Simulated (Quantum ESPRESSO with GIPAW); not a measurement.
# KPF6: NMR parameters from first principles

Wanted: NMR shieldings for each site of KPF6.

Main program and level: Quantum ESPRESSO with GIPAW 8.0dev (patched build); DFT, PBEsol, plane-wave PAW (pslibrary 1.0.0 recipes), scalar-relativistic, GIPAW; a patched development version of the program.

**1. The structure**

It takes space group R-3 (No. 148, trigonal). The conventional cell has a = 7.119 Å, b = 7.119 Å, c = 6.983 Å, α = 90.00°, β = 90.00°, γ = 120.00°. Nearest to K lie 12 F at 2.82 to 2.87 Å. Nearest to P lie 6 F at 1.62 Å. F has 1 P at 1.62 Å and 2 K at 2.82 to 2.87 Å nearest. Farther neighbours and most contacts between anions are not listed.

The cell is a computed entry of the Materials Project; it need not be the form that is stable at ambient conditions.

**2. The SCF step**

The shielding is a linear response of the occupied states, which this run provides. It is converged far beyond what an energy needs, since the response uses the wavefunctions themselves. No empty states are asked for: the response is solved without them. The mesh has a spacing of 0.46 Å⁻¹ at most. The PAW files were made with ld1.x from the pslibrary 1.0.0 recipes, with GIPAW reconstruction switched on (the recipe of F slightly mended, as the packaged one fails to give a sound file).

scf.in reads:

```
&control
  calculation = 'scf'
  prefix = 'x'
  outdir = './tmp/'
  pseudo_dir = './'
/
&system
  ibrav = 0
  nat = 8
  ntyp = 3
  ecutwfc = 55
  ecutrho = 330
  nbnd = 28
/
&electrons
  conv_thr = 1.0d-10
  mixing_beta = 0.7
  electron_maxstep = 100
/
ATOMIC_SPECIES
  K 39.098 K.pbesol-spn-kjpaw_psl.1.0.0-gipaw.UPF
  P 30.974 P.pbesol-n-kjpaw_psl.1.0.0-gipaw.UPF
  F 18.998 F.pbesol-n-kjpaw_psl.1.0.0-gipaw.UPF
CELL_PARAMETERS angstrom
  3.55926063 2.05494008 2.32759476
  -3.55926063 2.05494008 2.32759476
  0.00000000 -4.10988016 2.32759476
ATOMIC_POSITIONS crystal
  K 0.50000000 0.50000000 0.50000000
  P 0.00000000 0.00000000 0.00000000
  F 0.92280948 0.21812741 0.26350852
  F 0.73649148 0.07719052 0.78187259
  F 0.78187259 0.73649148 0.07719052
  F 0.07719052 0.78187259 0.73649148
  F 0.21812741 0.26350852 0.92280948
  F 0.26350852 0.92280948 0.21812741
K_POINTS automatic
  3 3 3 0 0 0
```

Command:

```bash
$ mpirun -np 4 pw.x -nk 4 -in scf.in > scf.out
```

Log:

```text
using ibrav=0 with symmetry is DISCOURAGED, use correct ibrav instead

     bravais-lattice index     =            0
     lattice parameter (alat)  =       8.9256  a.u.
     unit-cell volume          =     689.3094 (a.u.)^3
     number of atoms/cell      =            8
     number of atomic types    =            3
     number of electrons       =        56.00
     number of Kohn-Sham states=           28
     kinetic-energy cutoff     =      55.0000  Ry
     charge density cutoff     =     330.0000  Ry
     scf convergence threshold =      1.0E-10
     mixing beta               =       0.7000
     number of iterations used =            8  plain     mixing
     Exchange-correlation= SLA-PW-PSX-PSC
                           (   1   4  10   8   0   0   0)
[...]
K                 9.00    39.09800     K ( 1.00)
     P                 5.00    30.97400     P ( 1.00)
     F                 7.00    18.99800     F ( 1.00)

      6 Sym. Ops., with inversion, found
[...]
number of k points=     6
[...]
Dense  grid:    69763 G-vectors     FFT dimensions: (  54,  54,  54)

     Smooth grid:    37917 G-vectors     FFT dimensions: (  45,  45,  45)

     Check: negative core charge=   -0.000003

     Initial potential from superposition of free atoms

     starting charge      55.9813, renormalised to      56.0000
     Starting wfcs are   36 randomized atomic wfcs

     Self-consistent Calculation

     iteration #  1     ecut=    55.00 Ry     beta= 0.70
     Davidson diagonalization with overlap
     ethr =  1.00E-02,  avg # of iterations =  2.0

     total energy              =    -518.66884322 Ry
     estimated scf accuracy    <       0.77191663 Ry

     iteration #  2     ecut=    55.00 Ry     beta= 0.70
     Davidson diagonalization with overlap
     ethr =  1.38E-03,  avg # of iterations =  4.2

     total energy              =    -518.93289272 Ry
     estimated scf accuracy    <       0.56694259 Ry

     iteration #  3     ecut=    55.00 Ry     beta= 0.70
     Davidson diagonalization with overlap
     ethr =  1.01E-03,  avg # of iterations =  2.3

     total energy              =    -519.02210775 Ry
     estimated scf accuracy    <       0.01057148 Ry

[...]
total energy              =    -519.03196908 Ry
[...]
iteration #  9     ecut=    55.00 Ry     beta= 0.70
     Davidson diagonalization with overlap
     ethr =  3.13E-09,  avg # of iterations =  3.8

     total energy              =    -519.03196958 Ry
     estimated scf accuracy    <          8.0E-09 Ry

     iteration # 10     ecut=    55.00 Ry     beta= 0.70
     Davidson diagonalization with overlap
     ethr =  1.44E-11,  avg # of iterations =  4.3

     End of self-consistent calculation
     [one-electron energies left out]

!    total energy              =    -519.03196959 Ry
     total all-electron energy =     -3081.576055 Ry
     estimated scf accuracy    <          3.9E-11 Ry

     The total energy is the sum of the following terms:
     one-electron contribution =    -183.01084085 Ry
     hartree contribution      =     123.89454374 Ry
     xc contribution           =     -72.75365297 Ry
     ewald contribution        =    -228.18117093 Ry
     one-center paw contrib.   =    -158.98084858 Ry

     convergence has been achieved in  10 iterations
[...]
JOB DONE.
```

It took 15 s on 4 MPI ranks of Arm Neoverse V1, shared host; peak memory 0.68 GiB.

It converged in 10 cycles to an estimated accuracy of 4e-11 Ry, on 6 irreducible k-points.

**3. Shieldings**

The job finds the current that a weak uniform field induces (applied as a long wave, q_gipaw) and the field that this current makes at each nucleus. On atoms with p or d valence electrons much of the paramagnetic part arises close to the nucleus, where the PAW partial waves rebuild the true states. pawproj makes the reconstruction use the PAW data sets' own projectors.

nmr.in reads:

```
&inputgipaw
  job = 'nmr'
  prefix = 'x'
  tmp_dir = './tmp/'
  restart_mode = 'from_scratch'
  verbosity = 'low'
  q_gipaw = 0.01
  spline_ps = .true.
  conv_threshold = 1.0d-14
  use_nmr_macroscopic_shape = .false.
  pawproj(1) = .true.
  pawproj(2) = .true.
  pawproj(3) = .true.
/
```

Command:

```bash
$ mpirun -np 4 gipaw.x -in nmr.in > nmr.out
```

Log:

```text
[banner, memory and clock lines left out]
[a note of our patched build left out]

     Parallelizing q-star over 1 images

     IMPORTANT: XC functional enforced from input :
     Exchange-correlation= PBESOL
                           (   1   4  10   8   0   0   0)
     Any further DFT definition will be discarded
     Please, verify this is what you really want

     Check: negative core charge=   -0.000003
[...]
projs nearly linearly dependent: l=0  n1,n2= 1, 2  s=  0.99583929
[...]
WARNING: some symmetry operations do not permute x, y and z, so the susceptibility and the shape term are
     wrong: all shieldings move alike (in wurtzite BN nosym gave 13 and 6 ppm more at 3 and 6 points an axis).
     Run pw.x with nosym, and raise the mesh until the susceptibility stays

     alpha_pv=     50.6961 eV

     spline_ps is .false., expect some extrapolation errors

     q-space interpolation up to    66.00 Rydberg

     GIPAW job: nmr
     NMR macroscopic correction: no
[...]
Computing the magnetic susceptibility     isolve=0    ethr=  0.1000E-13
     Starting from scratch
     k-point #    1 of     6      pool #  1    cpu time:       1.3
[...]
End of magnetic susceptibility calculation

     f-sum rule (1st term):
           -48.8583          0.0000          0.0000
            -0.0000        -48.8583          0.0000
             0.0000          0.0000        -48.8711

     f-sum rule (2nd term):
            -2.3683         -0.0000         -0.0000
             0.0000         -2.3683          0.0000
             0.0000          0.0000         -2.3549

     f-sum rule (should be   -51.2082):
           -51.2267         -0.0000          0.0000
             0.0000        -51.2267          0.0000
             0.0000          0.0000        -51.2260

[... susceptibilities left out ...]
     Contributions to the NMR chemical shifts: -------------------------------

     Macroscopic shape contribution in ppm:                    0.00
             0.0000          0.0000          0.0000
             0.0000          0.0000          0.0000
             0.0000          0.0000          0.0000

     Core contribution in ppm:

     Atom  1  K   pos: (  0.000000  0.000000  0.739197)  core sigma:        1192.38
     Atom  2  P   pos: (  0.000000  0.000000  0.000000)  core sigma:         907.87
     Atom  3  F   pos: (  0.531025  0.267099  0.692108)  core sigma:         305.83
     Atom  4  F   pos: (  0.496827 -0.326331  0.786286)  core sigma:         305.83
     Atom  5  F   pos: (  0.034198  0.593431  0.786286)  core sigma:         305.83
     Atom  6  F   pos: ( -0.531025 -0.267099  0.786286)  core sigma:         305.83
     Atom  7  F   pos: ( -0.034198 -0.593431  0.692108)  core sigma:         305.83
     Atom  8  F   pos: ( -0.496827  0.326331  0.692108)  core sigma:         305.83

     Bare contribution in ppm:

     Atom  1  K   pos: (  0.000000  0.000000  0.739197)  bare sigma:         125.84
[...]
Atom  2  P   pos: (  0.000000  0.000000  0.000000)  bare sigma:         -37.03
[...]
Atom  3  F   pos: (  0.531025  0.267099  0.692108)  bare sigma:          73.74
[...]
Atom  4  F   pos: (  0.496827 -0.326331  0.786286)  bare sigma:          73.74
[...]
Atom  5  F   pos: (  0.034198  0.593431  0.786286)  bare sigma:          73.74
[...]
Atom  6  F   pos: ( -0.531025 -0.267099  0.786286)  bare sigma:          73.74
[...]
Atom  7  F   pos: ( -0.034198 -0.593431  0.692108)  bare sigma:          73.74
[...]
Atom  8  F   pos: ( -0.496827  0.326331  0.692108)  bare sigma:          73.74
[...]
Diamagnetic contribution in ppm:

     Atom  1  K   pos: (  0.000000  0.000000  0.739197)  dia sigma:          -3.49
[...]
Atom  2  P   pos: (  0.000000  0.000000  0.000000)  dia sigma:          -1.92
[...]
Atom  3  F   pos: (  0.531025  0.267099  0.692108)  dia sigma:          43.21
[...]
Atom  4  F   pos: (  0.496827 -0.326331  0.786286)  dia sigma:          43.21
[...]
Atom  5  F   pos: (  0.034198  0.593431  0.786286)  dia sigma:          43.21
[...]
Atom  6  F   pos: ( -0.531025 -0.267099  0.786286)  dia sigma:          43.21
[...]
Atom  7  F   pos: ( -0.034198 -0.593431  0.692108)  dia sigma:          43.21
[...]
Atom  8  F   pos: ( -0.496827  0.326331  0.692108)  dia sigma:          43.21
[...]
Paramagnetic contribution in ppm:

     Atom  1  K   pos: (  0.000000  0.000000  0.739197)  para sigma:        -183.91
[...]
Atom  2  P   pos: (  0.000000  0.000000  0.000000)  para sigma:        -489.66
[...]
Atom  3  F   pos: (  0.531025  0.267099  0.692108)  para sigma:          92.31
[...]
Atom  4  F   pos: (  0.496827 -0.326331  0.786286)  para sigma:          92.31
[...]
Atom  5  F   pos: (  0.034198  0.593431  0.786286)  para sigma:          92.31
[...]
Atom  6  F   pos: ( -0.531025 -0.267099  0.786286)  para sigma:          92.31
[...]
Atom  7  F   pos: ( -0.034198 -0.593431  0.692108)  para sigma:          92.31
[...]
Atom  8  F   pos: ( -0.496827  0.326331  0.692108)  para sigma:          92.31
[...]
Paramagnetic US occ-occ contribution in ppm:

     Atom  1  K   pos: (  0.000000  0.000000  0.739197)  para_oo sigma:          -0.81
[...]
Atom  2  P   pos: (  0.000000  0.000000  0.000000)  para_oo sigma:          -2.99
[...]
Atom  3  F   pos: (  0.531025  0.267099  0.692108)  para_oo sigma:          -3.65
[...]
Atom  4  F   pos: (  0.496827 -0.326331  0.786286)  para_oo sigma:          -3.65
[...]
Atom  5  F   pos: (  0.034198  0.593431  0.786286)  para_oo sigma:          -3.65
[...]
Atom  6  F   pos: ( -0.531025 -0.267099  0.786286)  para_oo sigma:          -3.65
[...]
Atom  7  F   pos: ( -0.034198 -0.593431  0.692108)  para_oo sigma:          -3.65
[...]
Atom  8  F   pos: ( -0.496827  0.326331  0.692108)  para_oo sigma:          -3.65
[...]
Paramagnetic US L_R Q_R contribution in ppm:

     Atom  1  K   pos: (  0.000000  0.000000  0.739197)  para_lq sigma:         104.48
[...]
Atom  2  P   pos: (  0.000000  0.000000  0.000000)  para_lq sigma:          11.17
[...]
Atom  3  F   pos: (  0.531025  0.267099  0.692108)  para_lq sigma:        -311.27
[...]
Atom  4  F   pos: (  0.496827 -0.326331  0.786286)  para_lq sigma:        -311.27
[...]
Atom  5  F   pos: (  0.034198  0.593431  0.786286)  para_lq sigma:        -311.27
[...]
Atom  6  F   pos: ( -0.531025 -0.267099  0.786286)  para_lq sigma:        -311.27
[...]
Atom  7  F   pos: ( -0.034198 -0.593431  0.692108)  para_lq sigma:        -311.27
[...]
Atom  8  F   pos: ( -0.496827  0.326331  0.692108)  para_lq sigma:        -311.27
[...]
Total NMR chemical shifts in ppm: ---------------------------------------
     (adopting the Simpson convention for anisotropy and asymmetry)-----------

     Atom  1  K   pos: (  0.000000  0.000000  0.739197)  Total sigma:        1234.50
          1230.8516         -0.4188          0.0000
             0.4188       1230.8516          0.0000
             0.0000          0.0000       1241.7879

     K       1    anisotropy:     10.94    eta:    0.0000
[...]
Atom  2  P   pos: (  0.000000  0.000000  0.000000)  Total sigma:         387.44
           387.3739          0.4514         -0.0000
            -0.4514        387.3739          0.0000
            -0.0000          0.0000        387.5826

     P       2    anisotropy:      0.21    eta:    0.0000
[...]
Atom  3  F   pos: (  0.531025  0.267099  0.692108)  Total sigma:         200.16
           218.8527         63.9544        -72.0980
            63.8578        181.5109        -55.1054
           -70.9853        -53.6522        200.1081

     F       3    anisotropy:    193.68    eta:    0.0318
[...]
Atom  4  F   pos: (  0.496827 -0.326331  0.786286)  Total sigma:         200.16
[... its tensor is left out ...]
     Atom  5  F   pos: (  0.034198  0.593431  0.786286)  Total sigma:         200.16
[... its tensor is left out ...]
     Atom  6  F   pos: ( -0.531025 -0.267099  0.786286)  Total sigma:         200.16
[... its tensor is left out ...]
     Atom  7  F   pos: ( -0.034198 -0.593431  0.692108)  Total sigma:         200.16
[... its tensor is left out ...]
     Atom  8  F   pos: ( -0.496827  0.326331  0.692108)  Total sigma:         200.16
[... its tensor is left out ...]
```

The job ended after 1.9 min (4 MPI ranks; peak memory 0.41 GiB; 7.6 min of CPU time).

The f-sum rule is met to 0.019 of 51.2 (0.04 %). Converged shieldings require that this miss be small, but a small miss does not prove them. gipaw.x warns that with these symmetry operations the susceptibility and the shape term are unreliable; the other terms are not touched.

From the symmetric part of each tensor, with principal values σ11 ≤ σ22 ≤ σ33: σ_iso is their mean, the span is σ33 − σ11 and the skew 3(σ_iso − σ22)/span. (gipaw.x prints an anisotropy in another convention.)

| site | atom no. | atoms in cell | σ_iso (ppm) | span (ppm) | skew |
| --- | --- | --- | --- | --- | --- |
| K | 1 | 1 | 1234.5 | 10.9 | 1.00 |
| P | 2 | 1 | 387.4 | 0.2 | - |
| F | 3 | 6 | 200.2 | 195.7 | 0.96 |

The macroscopic shape term is switched off. For a spherical sample the valence susceptibility of this run would add about 8 ppm to every site, a rough estimate, since the susceptibility converges slowly and lacks part of the PAW terms, above all in hexagonal and trigonal cells. Differences within the crystal don't depend on it, but shieldings of different compounds can't be compared to better than a few ppm without it.

An axis of order three or more runs through K and P, so two principal values coincide and the skew is ±1. In this run the largest span is that of F (site symmetry 1), with principal values 133.5, 137.7 and 329.3 ppm. On F the most shielded direction lies along its short bond to P: a field along the bond can't mix the bonding orbital with those across it, so the paramagnetic term is smallest there.

How the isotropic values are made up (ppm). The core part is that of the free atom's core; bare is the current of the smooth valence states; the last two are what the PAW spheres add to the diamagnetic and the paramagnetic current:

| site | core | bare | reconstruction, dia | reconstruction, para |
| --- | --- | --- | --- | --- |
| K | 1192.4 | 125.8 | -3.5 | -80.2 |
| P | 907.9 | -37.0 | -1.9 | -481.5 |
| F | 305.8 | 73.7 | 43.2 | -222.6 |

39K also has a quadrupolar coupling here. It is not given: on PAW files the efg job of this gipaw.x leaves out the augmentation charge of neighbouring atoms and can miss by tens of per cent.

**4. Sites, surroundings and shifts**

Covalently bonded atoms count as neighbours within 1.18 times the sum of their radii. Otherwise a cation's neighbours lie within 1.2 times its shortest bond (1.3 for large cations, each anion's radius taken off where they differ), and an anion's are the cations that count it.

| site | atom no. | atoms in cell | surroundings | bonds (Å) | σ_iso (ppm) |
| --- | --- | --- | --- | --- | --- |
| K | 1 | 1 | KF12 | 2.82 to 2.87 | 1234.5 |
| P | 2 | 1 | PF6 | 1.619 | 387.4 |
| F | 3 | 6 | bound to PK2 | 1.62 to 2.87 | 200.2 |

Simulated spectrum: 19F MAS at 40 kHz, 9.4 T (376.7 MHz), lines broadened by 2 ppm; the axis counts ppm from the isotropic position of F, as −Δσ; rigid lattice, with dipolar and J couplings left out. Lines over 1.5 % of the strongest (ppm: area): 106.2: 0.12, 0.0: 1.00, -106.2: 0.09, -212.4: 0.03. Spinning sidebands lie 106.2 ppm apart.

**5. What came out**

```json
{
  "31P shielding without shape term": "387.4 ppm",
  "19F shielding without shape term": "200.2 ppm",
  "39K shielding without shape term": "1234.5 ppm"
}
```

What this shows: 31P has one site (PF6), with isotropic shielding 387.4 ppm (shape term left out). A shift needs a reference, δ = σ_ref − σ, fixed on measured compounds; for 31P of this kind at this level too few were at hand, or they scattered too widely about a line, so none is given. No sound run at another cutoff or mesh is at hand, so convergence rests on the f-sum rule and on experience with these files. Groups such as PF6 often reorient fast at room temperature, which averages anisotropies and couplings that this rigid-lattice calculation keeps whole. This build of gipaw.x prints that it is not audited and that its numbers are no references by themselves. It also reports spline_ps as false although the input sets it; why was not traced.

[Banner, clock, file and message-heading lines were taken out of the pw.x and gipaw.x logs.]

[Logs are printed without paths, hosts, clocks, repeated set-up lines and the standing remarks that a program may print on its own settings, such as how far it seeks lower states.]

[Hosts, paths, dates, database ids (printed as entryN), source tags and the programs' standing remarks are cut or masked in the printed files.]

[Where no reference line passes its bar on scatter, no shift is given, so a measured shift of this compound may stand uncompared.]
